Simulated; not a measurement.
# CdNi3N (Pm-3m): following an unstable mode

Aim: this structure of CdNi3N (Pm-3m) is to be tested for unstable modes, and one is followed downhill.

Method: DFT PBEsol, scalar-relativistic, plane waves, PAW; PAW set soft_1.

### Step 1. The starting structure

The structure is cubic, space group Pm-3m (No. 221). Conventional cell: a = 3.797 Å, b = 3.797 Å, c = 3.797 Å, α = 90.00°, β = 90.00°, γ = 90.00°. Nearest to Cd lie 12 Ni at 2.68 Å. Ni has 2 N at 1.90 Å nearest. Nearest to N lie 6 Ni at 1.90 Å. Farther neighbours and most contacts between anions are not listed.

### Step 2. Phonons on a q mesh

The cell comes from relaxations at this level that are not shown. Stability and thermal properties need the whole zone. Linear response on a 2×2×2 q mesh gives force constants as far as a supercell of that size would.

File input.yaml:

```yaml
crystal:
  lattice:
    - [3.7969817204, 0.0, 0.0]
    - [0.0, 3.7969817204, 0.0]
    - [0.0, 0.0, 3.7969817204]
  atoms:
    - { symbol: Cd, position: [0.0, 0.0, 0.0] }
    - { symbol: Ni, position: [0.0, 0.5, 0.5] }
    - { symbol: Ni, position: [0.5, 0.0, 0.5] }
    - { symbol: Ni, position: [0.5, 0.5, 0.0] }
    - { symbol: "N", position: [0.5, 0.5, 0.5] }
kpoints:
  mp_grid: { grid: [12, 12, 12] }
hamiltonian:
  xc: pbesol
  pseudopotentials: { kind: paw, paw: { folder: soft_1 }, xc_functional: pbe }
scf:
  occupations: { method: methfessel_paxton, width: 0.2 }
output:
  eigenvalues: true
phonons:
  method: dfpt
  qmesh: [2, 2, 2]
  temperatures: { t_max: 1000, t_step: 50 }
  qpath:
    path:
      - [[0.0, 0.0, 0.0], [0.0, 0.5, 0.0], [0.5, 0.5, 0.0], [0.0, 0.0, 0.0], [0.5, 0.5, 0.5], [0.0, 0.5, 0.0]]
      - [[0.5, 0.5, 0.5], [0.5, 0.5, 0.0]]
    npoints: 10
```

On the command line:

```console
$ dft run input.yaml --threads 4 --pin off --max-ram 10240MiB --backend cpu --events-out ev --progress --plain --runs-dir out
```

Numbers of over 12 decimals in the logs are rounded to 6 here.

Log:

```text
Engine: dft, aarch64-unknown-linux-gnu
Pseudopotentials: kind: paw
Pseudopotential: Cd, paw, valence charge 20, recommended cutoff 420 eV (normal), soft_1/Cd.paw
Pseudopotential: Ni, paw, valence charge 18, recommended cutoff 420 eV (normal), soft_1/Ni.paw
Pseudopotential: N, paw, valence charge 5, recommended cutoff 420 eV (normal), soft_1/N.paw
Functional definition: PBEsol
  exchange = pbesol_x
  correlation = pbesol_c
Crystal: 5 atoms, lattice volume = 54.741 Å³
Basis set: ecut = 420 eV, 1045 PW (Γ), exchange–correlation on 54×54×54 points (8 copies of the dense FFT grid, shifted against one another)
Bands: 48, of which v1, the nominal top of the filled ones, is band 40 counted from 1 (39 counted from 0)
Symmetry: 48 space group operations
k-points: 84 of 1728
Non-local potential: Cd, projectors of the file, l = 0: 3, l = 1: 2, l = 2: 2, l = 3: 1
Non-local potential: Ni, projectors of the file, l = 0: 3, l = 1: 2, l = 2: 3, l = 3: 1
Non-local potential: N, projectors of the file, l = 0: 2, l = 1: 2, l = 2: 1
PAW form: soft (Blöchl's): semilocal exchange-correlation on the pseudo side does not see the compensation charge
PAW frozen core: Cd, regenerated for the run's functional, and the local potential with it (the file was generated under x = pbe(κ = 0.804, μ = 0.219515), c = pbe(β = 0.066725))
PAW frozen core: Ni, regenerated for the run's functional, and the local potential with it (the file was generated under x = pbe(κ = 0.804, μ = 0.219515), c = pbe(β = 0.066725))
PAW frozen core: N, regenerated for the run's functional, and the local potential with it (the file was generated under x = pbe(κ = 0.804, μ = 0.219515), c = pbe(β = 0.066725))
PAW one-centre angular grid: Cd, 590 points (default); XC on 64 Gauss nodes
PAW one-centre angular grid: Ni, 590 points (default); XC on 64 Gauss nodes
PAW one-centre angular grid: N, 110 points (default); XC on 64 Gauss nodes
Initial density: superposition of atomic densities (chi_scale 0.1, normalization cell, long waves kept (reshape's long-wave potential 0.01 eV rms))
Initial wavefunctions: pseudopotential atomic-orbital guess
Functional: x = pbesol(κ = 0.804, μ = 0.123457), c = pbesol(β = 0.046)
SCF iter   1: F=—  HF=-25979.378728 eV  |F-HF|=—  |Δ(HF+E_count)|=         —  Δρ=1.12e-1  dr2=5.22e0  ethr=3.10e-3  ⟨swp⟩=5.7  Hψ=12681  notcnv=0
preconditioner: auto → Kerker (q_TF=auto, 2.900 Å⁻¹)  [metal: Δε(μ)=0.011 eV  Ē_g=10.371 eV  σ=0.200 eV  W_gap=0.04  n_scr=26 (ndim 8)  ℏωp=34.4 eV  f_vac=0.000  D(μ)=2.18/eV (n_scr^D=18)]
SCF iter   2: F=—  HF=-25978.597344 eV  |F-HF|=—  |Δ(HF+E_count)|=   7.81e-1  S|Δr|=    0.00e0  Δρ=4.86e-2  dr2=1.18e0  ethr=3.10e-3  ⟨swp⟩=2.1  Hψ=5683  notcnv=0  defer=208
SCF iter   3: F=—  HF=-25978.310985 eV  |F-HF|=—  |Δ(HF+E_count)|=   2.86e-1  S|Δr|=    0.00e0  Δρ=1.62e-2  dr2=1.67e-1  ethr=1.50e-3  ⟨swp⟩=2.0  Hψ=5479  notcnv=0  defer=208
SCF iter   4: F=—  HF=-25978.281106 eV  |F-HF|=—  |Δ(HF+E_count)|=   2.99e-2  S|Δr|=    0.00e0  Δρ=4.73e-3  dr2=7.12e-3  ethr=2.11e-4  ⟨swp⟩=1.0  Hψ=4716  notcnv=0  defer=202
SCF iter   5: F=—  HF=-25978.281731 eV  |F-HF|=—  |Δ(HF+E_count)|=   6.25e-4  S|Δr|=    0.00e0  Δρ=9.47e-4  dr2=5.70e-4  ethr=9.01e-6  ⟨swp⟩=2.0  Hψ=7154  notcnv=0  defer=202
SCF iter   6: F=—  HF=-25978.281559 eV  |F-HF|=—  |Δ(HF+E_count)|=   1.72e-4  S|Δr|=    0.00e0  Δρ=3.22e-4  dr2=5.07e-5  ethr=7.21e-7  ⟨swp⟩=2.0  Hψ=5664  notcnv=0  defer=202
SCF iter   7: F=—  HF=-25978.281569 eV  |F-HF|=—  |Δ(HF+E_count)|=   9.94e-6  S|Δr|=    0.00e0  Δρ=1.04e-4  dr2=8.31e-6  ethr=6.42e-8  ⟨swp⟩=2.5  Hψ=6768  notcnv=0  defer=202
SCF iter   8: F=—  HF=-25978.281551 eV  |F-HF|=—  |Δ(HF+E_count)|=   1.80e-5  S|Δr|=    0.00e0  Δρ=3.57e-5  dr2=5.33e-7  ethr=1.05e-8  ⟨swp⟩=2.0  Hψ=5245  notcnv=0  defer=202
SCF iter   9: F=—  HF=-25978.281553 eV  |F-HF|=—  |Δ(HF+E_count)|=   1.50e-6  S|Δr|=    0.00e0  Δρ=1.51e-5  dr2=1.30e-7  ethr=6.74e-10  ⟨swp⟩=2.0  Hψ=6109  notcnv=0  defer=202
SCF iter  10: F=—  HF=-25978.281553 eV  |F-HF|=—  |Δ(HF+E_count)|=   3.66e-8  S|Δr|=    0.00e0  Δρ=2.51e-6  dr2=3.95e-9  ethr=1.65e-10  ⟨swp⟩=2.0  Hψ=5451  notcnv=0  defer=202
SCF iter  11: F=—  HF=-25978.281553 eV  |F-HF|=—  |Δ(HF+E_count)|=   1.31e-9  S|Δr|=    0.00e0  Δρ=1.28e-6  dr2=1.03e-9  ethr=5.00e-12  ⟨swp⟩=2.0  Hψ=7046  notcnv=0  defer=202
SCF iter  12: F=—  HF=-25978.281553 eV  |F-HF|=—  |Δ(HF+E_count)|=  1.46e-10  S|Δr|=    0.00e0  Δρ=4.48e-7  dr2=9.93e-11  ethr=1.31e-12  ⟨swp⟩=2.0  Hψ=4556  notcnv=0  defer=202
SCF iter  13: F=—  HF=-25978.281553 eV  |F-HF|=—  |Δ(HF+E_count)|=  3.27e-11  S|Δr|=    0.00e0  Δρ=1.62e-7  dr2=1.51e-11  ethr=1.00e-12  ⟨swp⟩=1.0  Hψ=3825  notcnv=0  defer=202
SCF iter  14: F=-25978.281553 eV  HF=-25978.281553 eV  |F-HF|=0.00e0  |Δ(HF+E_count)|=  3.64e-12  S|Δr|=    0.00e0  Δρ=3.58e-8  dr2=5.34e-13  ethr=1.00e-12  ⟨swp⟩=10.6  Hψ=20620  notcnv=0
SCF 1 converged in 14 iterations: F = -25978.281553 eV  dr2 = 5.34e-13
  greatest PAW one-centre occupation: 1.001 electrons in one spin orbital (limit 2), on the Ni atom at site 1 (counted from 0), in its partial waves of l = 1
phonons: the bands overlap, so this run is a metal and interpolates without the dipole-dipole term. If the crystal is really an insulator or semiconductor, its LO-TO splitting is missing
NSCF: frozen V_eff on 84 k-points
WARN: eigensolver did not converge (k=62): 1 band(s) unlocked after 20 sweeps at ethr=1.66e-12 eV (storage-precision floor; scheduled 1.00e-12 eV) (lowest unlocked band 47, counted from 0; max residual 6.32e-5 eV among the unlocked bands, 6.32e-5 eV over every band; other slots of this pass that fall short are told together in one closing line; warning suppressed until the next SCF loop or pass starts)
WARN: eigensolver did not converge in 2 slots of this pass, the one above among them; of largest residual over every band (k=62): 1 band(s) unlocked (lowest unlocked band 47, counted from 0; max residual 6.32e-5 eV among the unlocked bands, 6.32e-5 eV over every band); of lowest unlocked band (k=62): band 47
NSCF: frozen V_eff on 343 k-points
DFPT response loops at q = (0, 0, 0) (fractional): preconditioner auto → Kerker (q_TF=auto, 2.900 Å⁻¹) (partly filled bands, converged f_vac=0.000); β = 1.00, the filter's whole step (`scf.mixing.beta` (0.50) is not read by the response loops under this deck's `scf.mixing.preconditioner`; to damp them name `kerker` or `kerker_dos`, under which they read `scf.mixing.beta`, and type it under 1.00, their step now; both keys bind the ground state too); Broyden in place of MSR1
NSCF: frozen V_eff on 686 k-points
DFPT response loops at q = (0, 0, -0.5) (fractional): mixed as the last ones told, above
NSCF: frozen V_eff on 686 k-points
DFPT response loops at q = (0, -0.5, -0.5) (fractional): mixed as the last ones told, above
NSCF: frozen V_eff on 686 k-points
DFPT response loops at q = (-0.5, -0.5, -0.5) (fractional): mixed as the last ones told, above
SCF converged after 14 iterations
Stability not checked: this state was not tested for a lower state beside it, because cold or Methfessel-Paxton smearing, or corrected tetrahedra, fill the levels in a way that the test cannot read (fill_not_monotonic; see scf.lower_state_search)
Free energy (F): -25978.281553 eV
Harris-Foulkes:  -25978.281553 eV  (|F-HF|=0.00e0)
Internal energy: -25978.291771 eV  (E = F + TS)
E sigma→0 (E₀):  -25978.284107 eV
Entropy (-TS):   0.010218 eV (2.044 meV/atom)
Fermi energy:    18.008098 eV
--- Per-component energies (eV) ---
  E_band       = -1142.387970
  E_kinetic    = 1594.474057
  E_local      = -11255.540164  (includes V_loc(G=0)·N_el)
  E_nonlocal   = -184.764953
  E_hartree    = 5893.266807
  E_xc         = -552.606105
  E_vxc        = -709.158828  (∫ρ·V_xc dr)
  E_paw        = -9022.593517  (= ΣΔE_a)
  E_vpaw       = -2373.935561  (= ΣTr[D̂ρ^β])
  E_aug_tail   = 0.003832  (compensation charges beyond the density's cutoff)
  E_ewald      = -12451.493656
  E_core_change = 0.961927  (= ΣΔE_core)
  E_smearing   = 0.010218  (= −TS)
  E_closure    = -0.000000  (closes the sum)
  Σ components = -25978.281553   (vs F -25978.281553, Δ=0.00e0)
--- Band table (eV; the first three rows and the last of 84) ---
  k-point 0: bands = [... 36 lower, 17.3796, 17.3796, 17.3796, 17.6045, 19.4638, 21.8793, 21.8793, 21.8793, ... 4 higher]
  k-point 1: bands = [... 36 lower, 17.3797, 17.3830, 17.3830, 17.5792, 19.5134, 21.4854, 21.9750, 21.9750, ... 4 higher]
  k-point 2: bands = [... 36 lower, 17.3798, 17.3939, 17.3939, 17.5047, 19.6523, 20.8327, 22.2343, 22.2343, ... 4 higher]
  k-point 83: bands = [... 36 lower, 17.0977, 17.4091, 17.4091, 17.4091, 19.1065, 19.1065, 19.1065, 21.2502, ... 4 higher]
--- Phonons (Γ-DFPT): 4 representative perturbations + reference (Σ response iterations 16) ---
  ASR residual: 1.199e-5 → 0.000e0 eV/Å²; symmetrization residual: 4.734e-6 eV/Å²
  ASR residual per site (eV/Å²): 4.58e-6 1.19e-5 1.19e-5 1.19e-5 1.20e-5
  Γ frequencies (cm⁻¹): 0.00 0.00 0.00 151.95 151.95 151.95 178.99 178.99 178.99 230.50 230.50 230.50 524.54 524.54 524.54
--- Phonons (arbitrary-q DFPT): 4 irreducible q on the 2×2×2 mesh ---
  q = [0.0000, 0.0000, 0.0000] (star 1, of the zone-centre solve; hermiticity 6.76e-7, symmetrization 2.82e-12): -0.00 -0.00 0.00 151.95 151.95 151.95 178.99 178.99 178.99 230.50 230.50 230.50 524.54 524.54 524.54
  q = [0.0000, 0.0000, -0.5000] (star 3, 9 solved perturbations in 2646 linear systems a pass and spin channel, the states on 343 of 1728 k-point pairs; hermiticity 1.85e-7, symmetrization 2.45e-12): 100.42 100.42 119.96 119.96 140.35 148.55 178.19 189.74 189.74 198.23 198.23 259.96 526.06 526.06 591.17
  q = [0.0000, -0.5000, -0.5000] (star 3, 9 solved perturbations in 2646 linear systems a pass and spin channel, the states on 343 of 1728 k-point pairs; hermiticity 3.74e-7, symmetrization 3.54e-13): 88.47 88.47 127.83 127.83 142.32 149.01 156.41 177.46 189.48 189.48 217.13 298.35 522.29 580.86 580.86
  q = [-0.5000, -0.5000, -0.5000] (star 1, 4 solved perturbations in 931 linear systems a pass and spin channel, the states on 343 of 1728 k-point pairs; hermiticity 1.70e-7, symmetrization 9.48e-12): -58.09 -58.09 -58.09 157.99 157.99 157.99 193.94 193.94 193.94 226.14 226.14 333.21 588.55 588.55 588.55
  sum rule: each row above includes the acoustic sum rule's correction from the zone centre's row sums; it moved no ω² by more than (0.48 cm⁻¹)²
  mesh force constants: q→R imaginary residual 8.74e-18; ASR residual 1.199e-5 → 0.000e0 eV/Å²; symmetrization residual 1.776e-14 eV/Å²
  interpolated dispersion: 62 rows × 15 modes
  density of states and harmonic sums: on the 16×16×16 q-mesh, interpolated from the force constants of a 2×2×2 supercell (no non-analytic term)
  largest difference from the sums on the solved wave vectors: F 1.47e-1 eV, S 2.04e-4 and C_V 5.67e-5 eV/K
  zero-point energy: 0.223533 eV/cell   skipped modes (ω ≤ 0): 32, of them read as no rigid motion or as one in doubt: 29 (9.155e-2 modes/cell left out, lowest -58.09 cm⁻¹)   left out of the sums: 6.15e-3 of the cell's modes: C_V's classical limit lies that fraction below 3 k_B per atom; for a crystal, a wire or a layer, F and S can be off by more, and a phonons.interpolated_qmesh denser along its periods is the remedy for the sampling
```

Run time: 9.8 min. Hardware: 4 threads of Arm Neoverse V2, shared host; peak memory 2.4 GiB; 38 min of CPU time.

This run has no spin polarisation, although Ni can carry a moment.

This step gave:

```yaml
volume_per_atom: 10.95 Å³
gap_on_the_k_mesh: 0 eV
sum_rule_residual_before_enforcement: 1.20e-5 eV/Å²
lowest_frequency_on_the_path: -58.09 cm⁻¹
point_group: m-3m
highest_frequency_on_the_path_or_at_a_solved_wavevector: 591.2 cm⁻¹
highest_optical_mode_at_the_zone_centre_no_lo_to_term: 524.5 cm⁻¹
lowest_optical_zone_centre_mode: 151.9 cm⁻¹
lowest_mode_on_the_q_mesh_acoustic_modes_at_gamma_apart: -58.09 cm⁻¹
```

Frequencies (cm⁻¹) solved at each irreducible wavevector; negative means imaginary. Frequencies by wavevector, by row:

```csv
q in reciprocal lattice units,star,mode 1,mode 2,mode 3,mode 4,mode 13,mode 14,mode 15
0 0 0,1,0,0,0,151.9,524.5,524.5,524.5
0 0 -0.5,3,100.4,100.4,120,120,526.1,526.1,591.2
0 -0.5 -0.5,3,88.5,88.5,127.8,127.8,522.3,580.9,580.9
-0.5 -0.5 -0.5,1,-58.1,-58.1,-58.1,158,588.5,588.5,588.5
```

Interpolated from a 2×2×2 q mesh, rough between the solved points. The phonon branches at the labelled points (cm⁻¹):

```csv
point,branch 1,branch 2,branch 3,branch 4,branch 12,branch 13,branch 14,branch 15
Γ,0,0,0,152,230,524,524,524
halfway,57,57,106,146,238,525,525,556
X,100,100,120,120,260,526,526,591
halfway,96,108,112,123,275,524,552,586
M,88,88,128,128,298,522,581,581
halfway,75,80,123,150,249,525,554,555
Γ,0,0,0,152,230,524,524,524
halfway,75,75,141,153,263,553,553,555
R,-58,-58,-58,158,333,588,588,588
halfway,64,74,114,147,290,552,554,585
X,100,100,120,120,260,526,526,591
jump to R,-58,-58,-58,158,333,588,588,588
halfway,27,27,85,150,313,554,585,585
M,88,88,128,128,298,522,581,581
```

Symmetry leaves 4 wavevectors to solve. The lowest mode among them, the acoustic zeros apart, lies at q = (-0.5, -0.5, -0.5) and is imaginary, 58.1i cm⁻¹, so the energy falls along it.

### Step 3. The mode frozen in, largest atomic shift 0 Å

The mode followed lies at q = (-0.5, -0.5, -0.5) with frequency 58.1i cm⁻¹ and is 3-fold degenerate, the softest among the wavevectors solved. At small amplitude the distorted cell has space group no. 74 by a symmetry search on the positions. The undistorted cell that holds it gives the zero of energy on the same k mesh.

System of this step: CdNi3N. Symmetry: Pm-3m, No. 221, cubic system. The conventional cell has a = 3.797 Å, b = 3.797 Å, c = 3.797 Å, α = 90.00°, β = 90.00°, γ = 90.00°. Nearest to Cd lie 12 Ni at 2.68 Å. Nearest to Ni lie 2 N at 1.90 Å. Nearest to N lie 6 Ni at 1.90 Å. Farther neighbours and most contacts between anions are not listed.

File input.yaml:

```yaml
crystal:
  lattice:
    - [3.7969817204, 3.7969817204, 0.0]
    - [3.7969817204, 0.0, 3.7969817204]
    - [3.7969817204, 0.0, -3.7969817204]
  atoms:
    - { symbol: Cd, position: [0.0, 0.0, 0.0] }
    - { symbol: Cd, position: [0.0, 0.5, 0.5] }
    - { symbol: Ni, position: [0.5, 0.0, 0.5] }
    - { symbol: Ni, position: [0.5, 0.5, 0.0] }
    - { symbol: Ni, position: [0.0, 0.0, 0.5] }
    - { symbol: Ni, position: [0.0, 0.5, 0.0] }
    - { symbol: Ni, position: [0.5, 0.0, 1.0] }
    - { symbol: Ni, position: [0.5, 0.5, 0.5] }
    - { symbol: "N", position: [0.5, 0.25, 0.75] }
    - { symbol: "N", position: [0.5, 0.75, 0.25] }
kpoints:
  mp_grid: { grid: [10, 10, 10] }
hamiltonian:
  xc: pbesol
  pseudopotentials: { kind: paw, paw: { folder: soft_1 }, xc_functional: pbe }
scf:
  occupations: { method: methfessel_paxton, width: 0.2 }
output:
  forces: true
  stress: true
  eigenvalues: true
```

Log:

```text
[...]
Crystal: 10 atoms, lattice volume = 109.483 Å³
Basis set: ecut = 420 eV, 2109 PW (Γ), exchange–correlation on 72×72×72 points (8 copies of the dense FFT grid, shifted against one another)
Bands: 95, of which v1, the nominal top of the filled ones, is band 79 counted from 1 (78 counted from 0)
Symmetry: 96 space group operations
[...]
k-points: 47 of 1000
[...]
k-point 0: bands = [... 75 lower, 17.3778, 17.4080, 17.4080, 17.4080, 17.6041, 19.1047, 19.1047, 19.1047, ... 12 higher]
  k-point 1: bands = [... 75 lower, 17.3958, 17.4101, 17.5634, 17.5634, 17.5793, 19.1530, 19.1530, 19.3090, ... 12 higher]
  k-point 2: bands = [... 75 lower, 17.4796, 17.4796, 17.5315, 17.8873, 17.8873, 19.3402, 19.3402, 19.6288, ... 12 higher]
  k-point 46: bands = [... 75 lower, 17.1519, 17.6758, 17.7769, 17.8055, 17.9707, 19.0230, 19.7778, 20.3644, ... 12 higher]
[key lines of the parts left out:]
SCF converged after 10 iterations
Free energy (F): -51956.562618 eV
Fermi energy:    18.003830 eV
P = ⅓ Tr σ = -0.0083 GPa (-0.083 kbar)
```

The job ended after 7.7 s (4 threads; peak memory 0.74 GiB; 30 s of CPU time).

Numbers from this step:

* pressure: -0.008262 GPa
* energy from the undistorted cell: 0 meV/atom

The run ends at a pressure of -0.01 GPa.

### Step 4. The mode frozen in, largest atomic shift 0.04 Å

The atoms are moved along the unstable eigenvector, the largest shift by 0.04 Å, with the cell fixed.

input.yaml, the sections that differ from step 3:

```yaml
crystal:
  lattice:
    - [3.7969817204, 3.7969817204, 0.0]
    - [3.7969817204, 0.0, 3.7969817204]
    - [3.7969817204, 0.0, -3.7969817204]
  atoms:
    - { symbol: Cd, position: [-0.0062976985, 0.0062976985, 0.0] }
    - { symbol: Cd, position: [0.0062976985, 0.4937023015, 0.5] }
    - { symbol: Ni, position: [0.507449146, -0.007449146, 0.5] }
    - { symbol: Ni, position: [0.492550854, 0.507449146, 0.0] }
    - { symbol: Ni, position: [0.0, -0.003724573, 0.496275427] }
    - { symbol: Ni, position: [0.0, 0.503724573, 0.003724573] }
    - { symbol: Ni, position: [0.5, -0.003724573, 0.996275427] }
    - { symbol: Ni, position: [0.5, 0.503724573, 0.503724573] }
    - { symbol: "N", position: [0.5, 0.25, 0.75] }
    - { symbol: "N", position: [0.5, 0.75, 0.25] }
# kpoints, hamiltonian, scf, output: as in step 3
```

Log:

```text
[...]
Crystal: 10 atoms, lattice volume = 109.483 Å³
Basis set: ecut = 420 eV, 2109 PW (Γ), exchange–correlation on 72×72×72 points (8 copies of the dense FFT grid, shifted against one another)
Bands: 95, of which v1, the nominal top of the filled ones, is band 79 counted from 1 (78 counted from 0)
Symmetry: 8 space group operations
[...]
k-points: 171 of 1000
[...]
k-point 0: bands = [... 75 lower, 17.3840, 17.4010, 17.4036, 17.4098, 17.6034, 19.0923, 19.0939, 19.1022, ... 12 higher]
  k-point 1: bands = [... 75 lower, 17.3982, 17.4106, 17.5606, 17.5640, 17.5812, 19.1424, 19.1451, 19.3036, ... 12 higher]
  k-point 2: bands = [... 75 lower, 17.4810, 17.4851, 17.5305, 17.8861, 17.8886, 19.3299, 19.3359, 19.6233, ... 12 higher]
  k-point 170: bands = [... 75 lower, 17.4039, 17.5003, 17.8160, 17.8694, 17.8702, 18.1914, 19.6670, 20.4328, ... 12 higher]
[key lines of the parts left out:]
SCF converged after 10 iterations
Free energy (F): -51956.565569 eV
Fermi energy:    18.012258 eV
P = ⅓ Tr σ = -0.0109 GPa (-0.109 kbar)
```

Run time: 28 s. Hardware: 4 threads; peak memory 1.4 GiB.

This step gave:

| Property | Result |
| --- | --- |
| pressure | -0.01090 GPa |
| energy from the undistorted cell | -0.398 meV/atom |

The energy, extrapolated to zero smearing, is -0.40 meV/atom against the undistorted cell.

The run ends at a pressure of -0.01 GPa, with forces up to 0.047 eV/Å.

### Step 5. Energy along the mode, all amplitudes (two of the runs are shown above)

An imaginary frequency means negative curvature, so the energy should fall and then rise again as anharmonic terms take over.

Numbers from this step:

```
depth at the lowest point sampled  : 0.398 meV/atom
largest atomic shift at that point : 0.04 Å
```

Energy from the parent against largest atomic shift:

```csv
largest atomic shift (Å),energy from the parent (meV/atom)
0.0000,0
0.0400,-0.398
0.0800,-0.39
0.1400,4.80
```

Displacement at unit largest shift by atom:

```csv
atom,x (Å),y (Å),z (Å),size
Cd1,0.000,-0.598,0.598,0.846
Cd2,0.000,0.598,-0.598,0.846
Ni3,0.000,0.707,-0.707,1.000
Ni4,0.000,-0.707,0.707,1.000
Ni5,-0.707,0.000,0.000,0.707
Ni6,0.707,0.000,0.000,0.707
Ni7,-0.707,0.000,0.000,0.707
Ni8,0.707,0.000,0.000,0.707
N9,0.000,0.000,0.000,0.000
N10,0.000,0.000,0.000,0.000
```

The lowest of the steps tried is at 0.04 Å, 0.398 meV/atom below the parent; the bottom of the well need not coincide with a step.

(Continued in part 2 of 3.)

[Logs are printed without paths, hosts, clocks, repeated set-up lines and the standing remarks that a program may print on its own settings, such as how far it seeks lower states.]

[Hosts, paths, dates, database ids (printed as entryN), source tags and the programs' standing remarks are cut or masked in the printed files.]
